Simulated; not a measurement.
# Angle-resolved view of bilayer T-CdI2, part 3 of 3

Wanted: the bands by layer, the work function or ionisation potential, and valence spectra of bilayer T-CdI2.

DFT, PBEsol, plane-wave PAW, default files, scalar-relativistic (the session's first sound run).

So far, gap on the k-mesh (eV): step 2 (relaxing the atoms) 2.40; step 3 (bands by layer) 2.40.

## (4) With spin–orbit coupling

This step: DFT, PBEsol, plane-wave PAW, default files, with spin-orbit coupling.

Spin–orbit coupling splits and shifts levels of heavy atoms, so the bands are solved again with spinors.

Input file input.yaml:

```yaml
crystal:
  lattice:
    - [4.2440000002, 0.0, 0.0]
    - [-2.1220000001, 3.6754118138, 0.0]
    - [0.0, 0.0, 25.2775256]
  atoms:
    - { symbol: I, position: [0.3333333333, 0.6666666667, 0.6943067769] }
    - { symbol: Cd, position: [0.0, 0.0, 0.6278310515] }
    - { symbol: I, position: [0.6666666667, 0.3333333333, 0.5614941576] }
    - { symbol: I, position: [0.3333333333, 0.6666666667, 0.4385058424] }
    - { symbol: Cd, position: [0.0, 0.0, 0.3721689485] }
    - { symbol: I, position: [0.6666666667, 0.3333333333, 0.3056932231] }
kpoints:
  mp_grid: { grid: [6, 6, 1] }
  band_path:
    path:
      - [0.3333333333333, 0.3333333333333, 0.0]
      - [0.0, 0.0, 0.0]
      - [0.5, 0.0, 0.0]
      - [0.3333333333333, 0.3333333333333, 0.0]
    npoints: 20
scf:
  occupations: { method: fermi_dirac, width: 0.02 }
  n_extra_bands: 24
hamiltonian:
  xc: pbesol
  pseudopotentials: { kind: paw_fr }
output:
  forces: true
  write_potential: true
  volumetric_format: []
  fatbands: true
magnetization:
  noncollinear: true
  spin_orbit: true
```

Command:

```bash
> dft run input.yaml --threads 4 --pin off --max-ram 12288MiB --backend cpu --events-out ev --progress --plain --runs-dir out
```

Numbers of over 12 decimals in the logs are rounded to 6 here.

The log of the run:

```text
[...]
non-collinear run that drives no moment, with spin-orbit: no starting moment large enough to seed its density (crystal.atoms[].spin), no starting occupations that ask for one, no magnetisation constraint and no magnetic field, so the semilocal B_xc is pinned to zero
Crystal: 6 atoms, lattice volume = 394.290 Å³
Basis set: ecut = 420 eV, 7675 PW (Γ), exchange–correlation on 60×60×360 points (8 copies of the dense FFT grid, shifted against one another)
Bands: 132, of which v1, the nominal top of the filled ones, is band 108 counted from 1 (107 counted from 0)
Symmetry: 12 space group operations + 12 with time reversal
[...]
k-points: 7 of 36
Projection manifold: j_resolved (fully-relativistic pseudo-atomic orbitals)
[...]
SCF iter   1: F=—  HF=-46118.428763 eV  |F-HF|=—  |Δ(HF+E_count)|=         —  Δρ=1.43e-2  dr2=1.98e0  dr2_m=0.00e0 (ungated)  ethr=1.89e-3  |M|=0.00e0 ∫|m|=0.00e0 μB  |m|>n=0.0e0 m-floor=0.0e0 τ_xc=0.0e0  β_m=0.30  ⟨swp⟩=3.9  Hψ=3108  notcnv=0
[...]
spin=Noncollinear: Resta preconditioning applied to the charge; magnetization (m_x, m_y, m_z) channels mix plain (no charge-response kernel on spin).
SCF iter   2: F=—  HF=-46117.969808 eV  |F-HF|=—  |Δ(HF+E_count)|=   4.59e-1  Δρ=9.00e-3  dr2=6.23e-1  dr2_m=0.00e0 (ungated)  ethr=1.84e-3  |M|=0.00e0 ∫|m|=0.00e0 μB  |m|>n=0.0e0 m-floor=0.0e0 τ_xc=0.0e0  β_m=0.49  ⟨swp⟩=3.0  Hψ=619  notcnv=0
[...]
SCF iter   9: F=-46117.784867 eV  HF=-46117.784867 eV  |F-HF|=1.04e-8  |Δ(HF+E_count)|=   1.82e-7  Δρ=1.21e-6  dr2=1.16e-8  dr2_m=0.00e0 (ungated)  ethr=9.26e-11  |M|=0.00e0 ∫|m|=0.00e0 μB  |m|>n=0.0e0 m-floor=0.0e0 τ_xc=0.0e0  ⟨swp⟩=19.0  Hψ=3823  notcnv=0
SCF 1 converged in 9 iterations: F = -46117.784867 eV  dr2 = 1.16e-8
[...]
SCF converged after 9 iterations
Magnetization: |M| = 0.0000 μB,  M = (+0.0000, +0.0000, +0.0000) μB
Absolute magnetization: 0.0000 μB (∫|m|)
  site 0: m = (+0.0000, +0.0000, +0.0000) μB, |m| = 0.0000 μB  (R = 1.23 Å)
  site 1: m = (+0.0000, +0.0000, +0.0000) μB, |m| = 0.0000 μB  (R = 1.22 Å)
  site 2: m = (+0.0000, +0.0000, +0.0000) μB, |m| = 0.0000 μB  (R = 1.22 Å)
  site 3: m = (+0.0000, +0.0000, +0.0000) μB, |m| = 0.0000 μB  (R = 1.22 Å)
  site 4: m = (+0.0000, +0.0000, +0.0000) μB, |m| = 0.0000 μB  (R = 1.22 Å)
  site 5: m = (+0.0000, +0.0000, +0.0000) μB, |m| = 0.0000 μB  (R = 1.23 Å)
Free energy (F): -46117.784867 eV
[...]
Internal energy: -46117.784867 eV  (E = F + TS)
E sigma→0 (E₀):  -46117.784867 eV
Fermi energy:    1.816625 eV
[...]
--- Forces (eV/Å), atoms counted from 1 ---
  atom   1  I     -0.00000000    -0.00000000     0.07858741
  atom   2  Cd     0.00000000     0.00000000     0.03065108
  atom   3  I     -0.00000000     0.00000000     0.03415300
  atom   4  I     -0.00000000    -0.00000000    -0.03415300
  atom   5  Cd    -0.00000000    -0.00000000    -0.03065108
  atom   6  I     -0.00000000     0.00000000    -0.07858741
  max |Σ_I F_I| component: 1.27e-17 eV/Å
--- Band table (eV; the first three rows and the last of 7) ---
  k-point 0: bands = [... 104 lower, 0.6622, 0.6622, 0.7776, 0.7776, 3.1317, 3.1317, 3.8136, 3.8136, ... 20 higher]
  k-point 1: bands = [... 104 lower, 0.4046, 0.4046, 0.6779, 0.6779, 3.7494, 3.7494, 3.9545, 3.9545, ... 20 higher]
  k-point 2: bands = [... 104 lower, 0.3136, 0.3136, 0.5978, 0.5978, 3.1553, 3.1553, 3.5151, 3.5151, ... 20 higher]
  k-point 6: bands = [... 104 lower, 0.0538, 0.0538, 0.2692, 0.2692, 3.3104, 3.3104, 3.8843, 3.8843, ... 20 higher]
```

Elapsed: 7.6 min, on 4 threads of Arm Neoverse V1, shared host; peak memory 4.3 GiB.

Numbers from this step:

```
free energy                                                         : -46117.7849 eV
Fermi energy                                                        : 1.817 eV
gap on the k-mesh                                                   : 2.099 eV
gap on the path                                                     : 2.099 eV
least direct gap on the path                                        : 2.354 eV
valence top on path                                                 : 0 eV
ionisation potential, upper face                                    : 5.951 eV
upper vacuum level less the lowest empty level (Kohn–Sham affinity) : 3.852 eV
ionisation potential, lower face                                    : 5.951 eV
```

The electronic bands at the labelled points (eV, zero at the valence-band maximum; v1 is the highest filled band, c1 the lowest empty one):

```tsv
point	v4	v3	v2	v1	c1	c2	c3	c4
K	-0.72	-0.72	-0.51	-0.51	2.53	2.53	3.11	3.11
halfway	-0.58	-0.58	-0.24	-0.24	3.00	3.00	3.07	3.07
Γ	-0.12	-0.12	0.00	0.00	2.35	2.35	3.04	3.04
halfway	-0.45	-0.45	-0.11	-0.11	2.71	2.71	3.11	3.11
M	-0.41	-0.41	-0.31	-0.31	2.10	2.10	2.28	2.28
halfway	-0.69	-0.69	-0.45	-0.45	2.53	2.53	2.68	2.68
K	-0.72	-0.72	-0.51	-0.51	2.53	2.53	3.11	3.11
```

Side by side:

```tsv
quantity	this run	base run	difference
ionisation potential, upper face (eV)	5.9513	6.2875	-0.336
upper vacuum level less the lowest empty level (Kohn–Sham affinity) (eV)	3.8522	3.8846	-0.0324
gap on the k-mesh (eV)	2.0992	2.4029	-0.304
```

The two runs differ clearly in the gap on the k-mesh: 2.10 eV against 2.40 eV.

## (5) What came out

```
ionisation potential          : 6.29 eV
electron affinity (Kohn–Sham) : 3.88 eV
```

In words: The valence top of bilayer T-CdI2 lies 6.29 eV below the vacuum and the lowest empty level 3.88 eV without spin–orbit coupling (5.95 and 3.85 eV with it). The gap on the path is indirect, from a point between Γ and M to M; with spin–orbit coupling it is indirect, from Γ to M, 2.10 eV. At 21.2 eV the valence spectrum has its highest listed peaks within 9.95 eV at 0.3 eV (I 5p), 0.7 eV (I 5p), 1.4 eV (I 5p), 1.9 eV (I 5p) and 7.4 eV (Cd 4d). At 1486.7 eV the valence spectrum has its highest listed peak within 13 eV at 7.4 eV (Cd 4d). The shell named is the one with most of the intensity, cross sections included, not always the one with most states there. In the main run, from 1486.7 eV towards hard X-rays the I 5s share grows by 25 points, as its cross section falls more slowly with photon energy than those of the shells it gains on. With spin-orbit coupling on, the ionisation potential moves from 6.29 to 5.95 eV. The in-plane lattice is the parent's, not this functional's own, and band edges are sensitive to such strain. Semilocal functionals put filled localised shells such as Cd 4d too near the top of the filled states. The affinity uses the Kohn–Sham gap, which is too small, so the true affinity is lower and the true ionisation potential usually higher.

[Logs are printed without paths, hosts, clocks, repeated set-up lines and the standing remarks that a program may print on its own settings, such as how far it seeks lower states.]

[Hosts, paths, dates, database ids (printed as entryN), source tags and the programs' standing remarks are cut or masked in the printed files.]

[Maps of the electrostatic potential energy from the program leave out the sawtooth potential of an applied field or a dipole correction, so their vacuum need not be flat; work functions include it.]
